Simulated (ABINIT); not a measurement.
# Beyond one shot: Mg2Ge (Fm-3m), part 2 of 2

Aim: iterate the self-energy on Mg2Ge (Fm-3m) and follow the gap from cycle to cycle.

ABINIT 10.8.3; PBE and many-body steps on it, plane waves. Known limits of the many-body steps: not at the basis limit; mesh may overstate the screening; no spin-orbit coupling; coarse k mesh.

So far. Step 5 (evGW0, cycle 1): Against G0W0 in ABINIT (4×4×4 mesh, 142 bands, screening to 130.6 eV, Godby-Needs plasmon pole), the gap moves by +0.092 eV. This first cycle still uses the starting levels; it takes the full correction, at all points of the mesh, and its linearised value is 0.445 eV. Step 6 (evGW0, cycle 2): Against the cycle before, the gap moves by −0.052 eV.

The database entry behind the starting cell differs from later determinations by our own check (0.1 to 0.3 % short, probably kX units), so it need not match the best structure at ambient conditions.

**7. evGW0, cycle 3**

Level of this step: evGW0 on PBE, plane waves, norm-conserving pseudopotentials (ABINIT).

Input file run.abi:

```
acell 3*1.0 Angstrom
rprim 
  -0.000000000000 3.189000000000 3.189000000000
  3.189000000000 -0.000000000000 3.189000000000
  3.189000000000 3.189000000000 -0.000000000000
ntypat 2
znucl 12 32
natom 3
typat 1 1 2
xred 
  0.250000000000 0.250000000000 0.250000000000
  0.750000000000 0.750000000000 0.750000000000
  0.000000000000 0.000000000000 0.000000000000
pp_dirpath "pseudos"
pseudos "Mg.upf, Ge.upf"
ecut 56
ngkpt 4 4 4
nshiftk 1
shiftk 0 0 0
kptopt 1
chksymbreak 0
istwfk *1
occopt 1
irdwfk 1
optdriver 4
nband 142
gwcalctyp 10
ecutsigx 56
symsigma 1
nkptgw 8
kptgw 
  0.0000000000 0.0000000000 0.0000000000
  0.2500000000 0.0000000000 0.0000000000
  0.5000000000 0.0000000000 0.0000000000
  0.2500000000 0.2500000000 0.0000000000
  0.5000000000 0.2500000000 0.0000000000
  -0.2500000000 0.2500000000 0.0000000000
  0.5000000000 0.5000000000 0.0000000000
  -0.2500000000 0.5000000000 0.2500000000
bdgw 
  18 25
  18 25
  18 25
  18 25
  18 25
  18 25
  18 25
  18 25
ecuteps 4.8
irdscr 1
ppmodel 1
irdqps 1
indata_prefix "in"
outdata_prefix "out"
tmpdata_prefix "tmp"
```

Run with:

```
$ OMP_NUM_THREADS=1 mpirun -n 4 abinit run.abi > log
```

Numbers of over 12 decimals in the logs are rounded to 6 here.

Log:

```text
.Version 10.8.3 of ABINIT. v10.8.2 released Aug 2026.

 Symmetries : space group Fm -3 m (#225); Bravais cF (face-center cubic)
[... echo of the input left out ...]
== DATASET  1 ==================================================================
-   mpi_nproc: 4, omp_nthreads: 1 (-1 if OMP is not activated)

--- !DatasetInfo
iteration_state: {dtset: 1, }
dimensions: {natom: 3, nkpt: 8, mband: 142, nsppol: 1, nspinor: 1, nspden: 1, mpw: 8801, }
cutoff_energies: {ecut:  56.0, pawecutdg:  -1.0, }
[...]
.  kptgw no:  3; Maximum DeltaE = (   0.047  -0.004) for band index:  2
[...]
.  kptgw no:  7; Maximum DeltaE = (   0.007   0.000) for band index:  1
.  kptgw no:  8; Maximum DeltaE = (   0.003  -0.000) for band index:  1

== END DATASET(S) ==============================================================
================================================================================

 -outvars: echo values of variables after computation  --------
           etotal      0.0000000000E+00
            nband         142
             nkpt           8
          spgroup         225
 [... the other variables as echoed above ...]

 Calculation completed.
```

Elapsed: 2.2 min, on 4 MPI ranks of Intel Xeon 6975P-C (Granite Rapids), shared host; peak memory 2.6 GiB.

This step gave:

```
quasiparticle gap on the mesh                         : 0.4930 eV
gap of the density functional on the mesh             : 0.1350 eV
k of the valence top                                  : 0, 0, 0
k of the conduction bottom                            : 0.5, 0.5, 0
least direct quasiparticle gap on the computed points : 1.678 eV
```

Against the cycle before, the gap moves by +0.008 eV.

**8. Screening, 4×4×4 mesh, 142 bands, screening to 130.6 eV**

This step: RPA screening on PBE, plane waves, norm-conserving pseudopotentials.

Input file run.abi:

```
acell 3*1.0 Angstrom
rprim 
  -0.000000000000 3.189000000000 3.189000000000
  3.189000000000 -0.000000000000 3.189000000000
  3.189000000000 3.189000000000 -0.000000000000
ntypat 2
znucl 12 32
natom 3
typat 1 1 2
xred 
  0.250000000000 0.250000000000 0.250000000000
  0.750000000000 0.750000000000 0.750000000000
  0.000000000000 0.000000000000 0.000000000000
pp_dirpath "pseudos"
pseudos "Mg.upf, Ge.upf"
ecut 56
ngkpt 4 4 4
nshiftk 1
shiftk 0 0 0
kptopt 1
chksymbreak 0
istwfk *1
occopt 1
irdwfk 1
optdriver 3
nband 142
ecuteps 4.8
inclvkb 2
awtr 1
symchi 1
gwcalctyp 10
mbpt_sciss 0.557 eV
nqptdm 1
qptdm 
  0 0 0
indata_prefix "in"
outdata_prefix "out"
tmpdata_prefix "tmp"
```

Log:

```text
.Version 10.8.3 of ABINIT. v10.8.2 released Aug 2026.

 Symmetries : space group Fm -3 m (#225); Bravais cF (face-center cubic)
[... echo of the input left out ...]
== DATASET  1 ==================================================================
-   mpi_nproc: 4, omp_nthreads: 1 (-1 if OMP is not activated)

--- !DatasetInfo
iteration_state: {dtset: 1, }
dimensions: {natom: 3, nkpt: 8, mband: 142, nsppol: 1, nspinor: 1, nspden: 1, mpw: 8801, }
cutoff_energies: {ecut:  56.0, pawecutdg:  -1.0, }
electrons: {nelect:   4.20000000E+01, charge:   0.00000000E+00, occopt:   1.00000000E+00, tsmear:   1.00000000E-02, }

 SCREENING: Calculation of the susceptibility and dielectric matrices

 Based on a program developped by R.W. Godby, V. Olevano, G. Onida, and L. Reining.
 Incorporated in ABINIT by V. Olevano, G.-M. Rignanese, and M. Torrent.
.Using double precision arithmetic ; gwpc =  8

[... cell and pseudopotentials left out ...]
--------------------------------------------------------------------------------

 ==== K-mesh for the wavefunctions ====
 Number of points in the irreducible wedge :     8
[... list of points left out ...]
 Together with 48 symmetry operations and time-reversal symmetry
 yields    64 points in the full Brillouin Zone.

 ==== Q-mesh for the screening function ====
 Number of points in the irreducible wedge :     8
[... list of points left out ...]
 Together with 48 symmetry operations and time-reversal symmetry
 yields    64 points in the full Brillouin Zone.

 setmesh: FFT mesh size selected  =    40x   40x   40
          total number of points  =        64000

 vcoul_init : cutoff-mode = AUXILIARY_FUNCTION
 q-points for optical limit:   1
     1)      0.000010    0.000020    0.000030

 Dielectric matrix will be calculated only for some
 selected q points provided by the user through the input variables
 nqptdm and qptdm

- screening: taking advantage of time-reversal symmetry
- Maximum band index for partially occupied states nbvw = 21
- Remaining bands to be divided among processors   nbcw = 121
- Number of bands treated by each node ~30

 rdqps: reading QP wavefunctions of the previous step
        looking for file in_QPS
 file not found, 1st iteration initialized with KS eigenelements

 screening : performing a first self-consistency
 update of the energies in W by a scissor operator
 applying a scissor operator of [eV] :   0.557

 Number of electrons calculated from density =   42.0000; Expected =   42.0000
 average of density, n =  0.095953
 r_s =    1.3550
 omega_plasma =   29.8803 [eV]

 calculating chi0 at frequencies [eV] :
  1    0.000000E+00    0.000000E+00
  2    0.000000E+00    2.988031E+01

--------------------------------------------------------------------------------
  q-point number  1        q = ( 0.000000, 0.000000, 0.000000) [r.l.u.]
--------------------------------------------------------------------------------
[... chi0 elements left out ...]
 For q-point:  0.000010 0.000020 0.000030
  dielectric constant =  29.5025
  dielectric constant without local fields =  32.7146

  Average fulfillment of the sum rule on Im[epsilon] for q-point    1 :     43.06  [%]
[... wings left out ...]
== END DATASET(S) ==============================================================
================================================================================

 -outvars: echo values of variables after computation  --------
           etotal      0.0000000000E+00
            nband         142
             nkpt           8
          spgroup         225
 [... the other variables as echoed above ...]

 Calculation completed.
```

Wall time 22 s (4 MPI ranks); peak memory 2.4 GiB.

Numbers from this step:

```yaml
eps_infinity_with_local_fields_on_this_mesh_along_the_program_s_q_direction: 29.50
the_same_without_local_fields: 32.71
plasma_frequency: 29.88 eV
plane_waves_in_the_screening_matrix: 229
```

This screening uses the functional's bands under a rigid shift, the mean opening of the cycle before.

**9. Screening, 4×4×4 mesh, 142 bands, screening to 130.6 eV**

This step: RPA screening on PBE from quasiparticle energies, plane waves, norm-conserving pseudopotentials.

Edit run.abi of step 8 so:

```diff
@@ -30,7 +30,13 @@
 symchi 1
+irdqps 1
 gwcalctyp 10
-mbpt_sciss 0.557 eV
-nqptdm 1
+nqptdm 7
 qptdm 
-  0 0 0
+  0.2500000000 0.0000000000 0.0000000000
+  0.5000000000 0.0000000000 0.0000000000
+  0.2500000000 0.2500000000 0.0000000000
+  0.5000000000 0.2500000000 0.0000000000
+  -0.2500000000 0.2500000000 0.0000000000
+  0.5000000000 0.5000000000 0.0000000000
+  -0.2500000000 0.5000000000 0.2500000000
 indata_prefix "in"
```

Input file mrgscr.stdin:

```
2
merged
q0_SCR
out_SCR
1
```

Run with:

```
$ OMP_NUM_THREADS=1 mpirun -n 4 abinit run.abi > log; mrgscr < mrgscr.stdin
```

Log:

```text
.Version 10.8.3 of ABINIT. v10.8.2 released Aug 2026.

 Symmetries : space group Fm -3 m (#225); Bravais cF (face-center cubic)
[... echo of the input left out ...]
== DATASET  1 ==================================================================
-   mpi_nproc: 4, omp_nthreads: 1 (-1 if OMP is not activated)

--- !DatasetInfo
iteration_state: {dtset: 1, }
dimensions: {natom: 3, nkpt: 8, mband: 142, nsppol: 1, nspinor: 1, nspden: 1, mpw: 8801, }
cutoff_energies: {ecut:  56.0, pawecutdg:  -1.0, }
[...]
q-point number  1        q = ( 0.250000, 0.000000, 0.000000) [r.l.u.]
--------------------------------------------------------------------------------
[... chi0 elements left out ...]
  Average fulfillment of the sum rule on Im[epsilon] for q-point    2 :     49.50  [%]

--------------------------------------------------------------------------------
  q-point number  2        q = ( 0.500000, 0.000000, 0.000000) [r.l.u.]
--------------------------------------------------------------------------------
[... chi0 elements left out ...]
  Average fulfillment of the sum rule on Im[epsilon] for q-point    3 :     46.49  [%]

 [... 5 further q-points ...]
```

Run time: 1.8 min. Hardware: 4 MPI ranks; peak memory 2.3 GiB; 7.1 min of CPU time.

This step gave:

```
plasma frequency                    : 29.88 eV
plane waves in the screening matrix : 229
```

This screening reads the quasiparticle levels of the cycle before.

**10. evGW, cycle 1**

This step: evGW on PBE, plane waves, norm-conserving pseudopotentials.

Edit run.abi of step 9 so:

```diff
@@ -24,12 +24,10 @@
 irdwfk 1
-optdriver 3
+optdriver 4
 nband 142
-ecuteps 4.8
-inclvkb 2
-awtr 1
-symchi 1
-irdqps 1
 gwcalctyp 10
-nqptdm 7
-qptdm 
+ecutsigx 56
+symsigma 1
+nkptgw 8
+kptgw 
+  0.0000000000 0.0000000000 0.0000000000
   0.2500000000 0.0000000000 0.0000000000
@@ -41,2 +39,15 @@
   -0.2500000000 0.5000000000 0.2500000000
+bdgw 
+  18 25
+  18 25
+  18 25
+  18 25
+  18 25
+  18 25
+  18 25
+  18 25
+ecuteps 4.8
+irdscr 1
+ppmodel 1
+irdqps 1
 indata_prefix "in"
```

Run with:

```
$ OMP_NUM_THREADS=1 mpirun -n 4 abinit run.abi > log
```

Log:

```text
.Version 10.8.3 of ABINIT. v10.8.2 released Aug 2026.

 Symmetries : space group Fm -3 m (#225); Bravais cF (face-center cubic)
[... echo of the input left out ...]
== DATASET  1 ==================================================================
-   mpi_nproc: 4, omp_nthreads: 1 (-1 if OMP is not activated)

--- !DatasetInfo
iteration_state: {dtset: 1, }
dimensions: {natom: 3, nkpt: 8, mband: 142, nsppol: 1, nspinor: 1, nspden: 1, mpw: 8801, }
cutoff_energies: {ecut:  56.0, pawecutdg:  -1.0, }
[...]
.  kptgw no:  3; Maximum DeltaE = (   0.000   0.000) for band index:  1
[...]
.  kptgw no:  7; Maximum DeltaE = (   0.085  -0.018) for band index:  1
.  kptgw no:  8; Maximum DeltaE = (   0.071  -0.001) for band index:  1

== END DATASET(S) ==============================================================
================================================================================

 -outvars: echo values of variables after computation  --------
           etotal      0.0000000000E+00
            nband         142
             nkpt           8
          spgroup         225
 [... the other variables as echoed above ...]

 Calculation completed.
```

Elapsed: 2.2 min, on 4 MPI ranks; peak memory 2.6 GiB; 8.7 min of CPU time.

This step gave:

| Item | Value |
| --- | --- |
| quasiparticle gap on the mesh | 0.5550 eV |
| gap of the density functional on the mesh | 0.1350 eV |
| k of the valence top | 0, 0, 0 |
| k of the conduction bottom | 0.5, 0.5, 0 |
| least direct quasiparticle gap on the computed points | 1.743 eV |

Against G0W0 in ABINIT (4×4×4 mesh, 142 bands, screening to 130.6 eV, Godby-Needs plasmon pole), the gap moves by +0.110 eV.

**11. Screening, 4×4×4 mesh, 142 bands, screening to 130.6 eV**

This step: RPA screening on PBE, plane waves, norm-conserving pseudopotentials.

Input file run.abi:

```
acell 3*1.0 Angstrom
rprim 
  -0.000000000000 3.189000000000 3.189000000000
  3.189000000000 -0.000000000000 3.189000000000
  3.189000000000 3.189000000000 -0.000000000000
ntypat 2
znucl 12 32
natom 3
typat 1 1 2
xred 
  0.250000000000 0.250000000000 0.250000000000
  0.750000000000 0.750000000000 0.750000000000
  0.000000000000 0.000000000000 0.000000000000
pp_dirpath "pseudos"
pseudos "Mg.upf, Ge.upf"
ecut 56
ngkpt 4 4 4
nshiftk 1
shiftk 0 0 0
kptopt 1
chksymbreak 0
istwfk *1
occopt 1
irdwfk 1
optdriver 3
nband 142
ecuteps 4.8
inclvkb 2
awtr 1
symchi 1
gwcalctyp 10
mbpt_sciss 0.633 eV
nqptdm 1
qptdm 
  0 0 0
indata_prefix "in"
outdata_prefix "out"
tmpdata_prefix "tmp"
```

Log:

```text
.Version 10.8.3 of ABINIT. v10.8.2 released Aug 2026.

 Symmetries : space group Fm -3 m (#225); Bravais cF (face-center cubic)
[... echo of the input left out ...]
== DATASET  1 ==================================================================
-   mpi_nproc: 4, omp_nthreads: 1 (-1 if OMP is not activated)

--- !DatasetInfo
iteration_state: {dtset: 1, }
dimensions: {natom: 3, nkpt: 8, mband: 142, nsppol: 1, nspinor: 1, nspden: 1, mpw: 8801, }
cutoff_energies: {ecut:  56.0, pawecutdg:  -1.0, }
[...]
[... chi0 elements left out ...]
 For q-point:  0.000010 0.000020 0.000030
  dielectric constant =  28.7139
  dielectric constant without local fields =  31.7945

  Average fulfillment of the sum rule on Im[epsilon] for q-point    1 :     43.14  [%]
[... wings left out ...]
== END DATASET(S) ==============================================================
================================================================================

 -outvars: echo values of variables after computation  --------
           etotal      0.0000000000E+00
            nband         142
             nkpt           8
          spgroup         225
 [... the other variables as echoed above ...]

 Calculation completed.
```

The job ended after 23 s (4 MPI ranks; peak memory 2.4 GiB).

Numbers from this step:

- ε∞ with local fields, on this mesh, along the program's q direction: 28.71
- the same without local fields: 31.79
- plasma frequency: 29.88 eV
- plane waves in the screening matrix: 229

This screening uses the functional's bands under a rigid shift, the mean opening of the cycle before.

**12. Screening, 4×4×4 mesh, 142 bands, screening to 130.6 eV**

This step: RPA screening on PBE from quasiparticle energies, plane waves, norm-conserving pseudopotentials.

Edit run.abi of step 11 so:

```diff
@@ -30,7 +30,13 @@
 symchi 1
+irdqps 1
 gwcalctyp 10
-mbpt_sciss 0.633 eV
-nqptdm 1
+nqptdm 7
 qptdm 
-  0 0 0
+  0.2500000000 0.0000000000 0.0000000000
+  0.5000000000 0.0000000000 0.0000000000
+  0.2500000000 0.2500000000 0.0000000000
+  0.5000000000 0.2500000000 0.0000000000
+  -0.2500000000 0.2500000000 0.0000000000
+  0.5000000000 0.5000000000 0.0000000000
+  -0.2500000000 0.5000000000 0.2500000000
 indata_prefix "in"
```

mrgscr.stdin is that of step 9.

Run with:

```
$ OMP_NUM_THREADS=1 mpirun -n 4 abinit run.abi > log; mrgscr < mrgscr.stdin
```

Log:

```text
.Version 10.8.3 of ABINIT. v10.8.2 released Aug 2026.

 Symmetries : space group Fm -3 m (#225); Bravais cF (face-center cubic)
[... echo of the input left out ...]
== DATASET  1 ==================================================================
-   mpi_nproc: 4, omp_nthreads: 1 (-1 if OMP is not activated)

--- !DatasetInfo
iteration_state: {dtset: 1, }
dimensions: {natom: 3, nkpt: 8, mband: 142, nsppol: 1, nspinor: 1, nspden: 1, mpw: 8801, }
cutoff_energies: {ecut:  56.0, pawecutdg:  -1.0, }
[...]
q-point number  1        q = ( 0.250000, 0.000000, 0.000000) [r.l.u.]
--------------------------------------------------------------------------------
[... chi0 elements left out ...]
  Average fulfillment of the sum rule on Im[epsilon] for q-point    2 :     49.72  [%]

--------------------------------------------------------------------------------
  q-point number  2        q = ( 0.500000, 0.000000, 0.000000) [r.l.u.]
--------------------------------------------------------------------------------
[... chi0 elements left out ...]
  Average fulfillment of the sum rule on Im[epsilon] for q-point    3 :     46.61  [%]

 [... 5 further q-points ...]
```

Elapsed: 1.8 min, on 4 MPI ranks; peak memory 2.3 GiB.

This step gave:

| Item | Value |
| --- | --- |
| plasma frequency | 29.88 eV |
| plane waves in the screening matrix | 229 |

This screening reads the quasiparticle levels of the cycle before.

**13. evGW, cycle 2**

This step: evGW on PBE, plane waves, norm-conserving pseudopotentials.

Edit run.abi of step 12 so:

```diff
@@ -24,12 +24,10 @@
 irdwfk 1
-optdriver 3
+optdriver 4
 nband 142
-ecuteps 4.8
-inclvkb 2
-awtr 1
-symchi 1
-irdqps 1
 gwcalctyp 10
-nqptdm 7
-qptdm 
+ecutsigx 56
+symsigma 1
+nkptgw 8
+kptgw 
+  0.0000000000 0.0000000000 0.0000000000
   0.2500000000 0.0000000000 0.0000000000
@@ -41,2 +39,15 @@
   -0.2500000000 0.5000000000 0.2500000000
+bdgw 
+  18 25
+  18 25
+  18 25
+  18 25
+  18 25
+  18 25
+  18 25
+  18 25
+ecuteps 4.8
+irdscr 1
+ppmodel 1
+irdqps 1
 indata_prefix "in"
```

Run with:

```
$ OMP_NUM_THREADS=1 mpirun -n 4 abinit run.abi > log
```

Log:

```text
.Version 10.8.3 of ABINIT. v10.8.2 released Aug 2026.

 Symmetries : space group Fm -3 m (#225); Bravais cF (face-center cubic)
[... echo of the input left out ...]
== DATASET  1 ==================================================================
-   mpi_nproc: 4, omp_nthreads: 1 (-1 if OMP is not activated)

--- !DatasetInfo
iteration_state: {dtset: 1, }
dimensions: {natom: 3, nkpt: 8, mband: 142, nsppol: 1, nspinor: 1, nspden: 1, mpw: 8801, }
cutoff_energies: {ecut:  56.0, pawecutdg:  -1.0, }
[...]
.  kptgw no:  3; Maximum DeltaE = (   0.034  -0.007) for band index:  2
[...]
.  kptgw no:  7; Maximum DeltaE = (   0.021  -0.003) for band index:  2
.  kptgw no:  8; Maximum DeltaE = (  -0.003  -0.000) for band index:  1

== END DATASET(S) ==============================================================
================================================================================

 -outvars: echo values of variables after computation  --------
           etotal      0.0000000000E+00
            nband         142
             nkpt           8
          spgroup         225
 [... the other variables as echoed above ...]

 Calculation completed.
```

Run time: 2.2 min. Hardware: 4 MPI ranks; peak memory 2.6 GiB; 8.8 min of CPU time.

Numbers from this step:

| Quantity | Value |
| --- | --- |
| quasiparticle gap on the mesh | 0.5590 eV |
| gap of the density functional on the mesh | 0.1350 eV |
| k of the valence top | 0, 0, 0 |
| k of the conduction bottom | 0.5, 0.5, 0 |
| least direct quasiparticle gap on the computed points | 1.746 eV |

Against the cycle before, the gap moves by +0.004 eV.

**14. The runs together**

Times are wall times on 4 MPI ranks of Intel Xeon 6975P-C (Granite Rapids), shared host, good to a factor of about two. A run's time includes the screening step that it read.

| run | mesh | bands | screening cutoff (eV) | DFT gap (eV) | gap on the mesh (eV) | direct (eV) | ε∞ used | time |
| --- | --- | --- | --- | --- | --- | --- | --- | --- |
| G0W0 | 4×4×4 | 142 | 130.6 | 0.135 | 0.445 | 1.607 | 37.37 | 2.4 min |
| evGW0, cycle 1 | 4×4×4 | 142 | 130.6 | 0.135 | 0.537 | 1.766 | 37.37 | 4.3 min |
| evGW0, cycle 2 | 4×4×4 | 142 | 130.6 | 0.135 | 0.485 | 1.662 | 37.37 | 4.3 min |
| evGW0, cycle 3 | 4×4×4 | 142 | 130.6 | 0.135 | 0.493 | 1.678 | 37.37 | 4.3 min |
| evGW, cycle 1 | 4×4×4 | 142 | 130.6 | 0.135 | 0.555 | 1.743 | 29.50 | 4.3 min |
| evGW, cycle 2 | 4×4×4 | 142 | 130.6 | 0.135 | 0.559 | 1.746 | 28.71 | 4.4 min |

**15. Summary of results**

| Property | Result |
| --- | --- |
| G0W0 | 0.445 eV |
| evGW0, cycle 1 | 0.537 eV |
| evGW0, cycle 2 | 0.485 eV |
| evGW0, cycle 3 | 0.493 eV |
| evGW, cycle 1 | 0.555 eV |
| evGW, cycle 2 | 0.559 eV |
| known limits | not at the basis limit; mesh may overstate the screening; no spin-orbit coupling; coarse k mesh |

What this shows: Only the bands that the input lists are updated; the others, empty or deep, keep the functional's energies or take a rigid shift. The evGW loop starts from the last levels of evGW0, so its cycles and time come on top of those. evGW0 ends at 0.49 eV, +0.05 eV from G0W0, after 3 cycles that took 6.6 min beside the first screening; the last moved the gap by 0.008 eV. evGW ends at 0.56 eV, +0.11 eV from G0W0, after 2 cycles that took 8.7 min beside the first screening; the last moved the gap by 0.004 eV. The first cycle of evGW0 takes the full correction, without the factor Z, so it overshoots the one-shot value. Bands and cutoff are finite, so the gap is not at the basis limit. The miss can reach some tenths of an eV and take either sign; the mesh is an error of its own. The 4×4×4 mesh is coarse for this cell, which bears on the long-range parts of exchange and screening. The RPA ε∞ on this mesh reaches over 25; with a narrow direct gap a coarse mesh can overstate it, and the correction is then too small. In the updated screening the q = 0 part is built from Kohn-Sham bands under a rigid shift, the other q from the quasiparticle levels. The many-body steps are scalar-relativistic: spin-orbit coupling is not in them.

[Paths, hosts, dates, memory and timing lines, banners, echoed tables and standing remarks are left out of the program output.]

[Logs are printed without paths, hosts, clocks, repeated set-up lines and the standing remarks that a program may print on its own settings, such as how far it seeks lower states.]

[Runs of the session that timed out or met a known fault of the program may be left out.]

[Hosts, paths, dates, database ids (printed as entryN), source tags and the programs' standing remarks are cut or masked in the printed files.]

[G0W0 gaps are taken among the corrected bands and points alone; a level outside them can change the order at an edge.]

[Where the unnamed code stands beside ABINIT at settings called matched, ABINIT's density can come from a denser mesh and the files from another edition; pairs whose starting gaps differed by over 0.03 eV were left out, so agreement reads better than it is.]
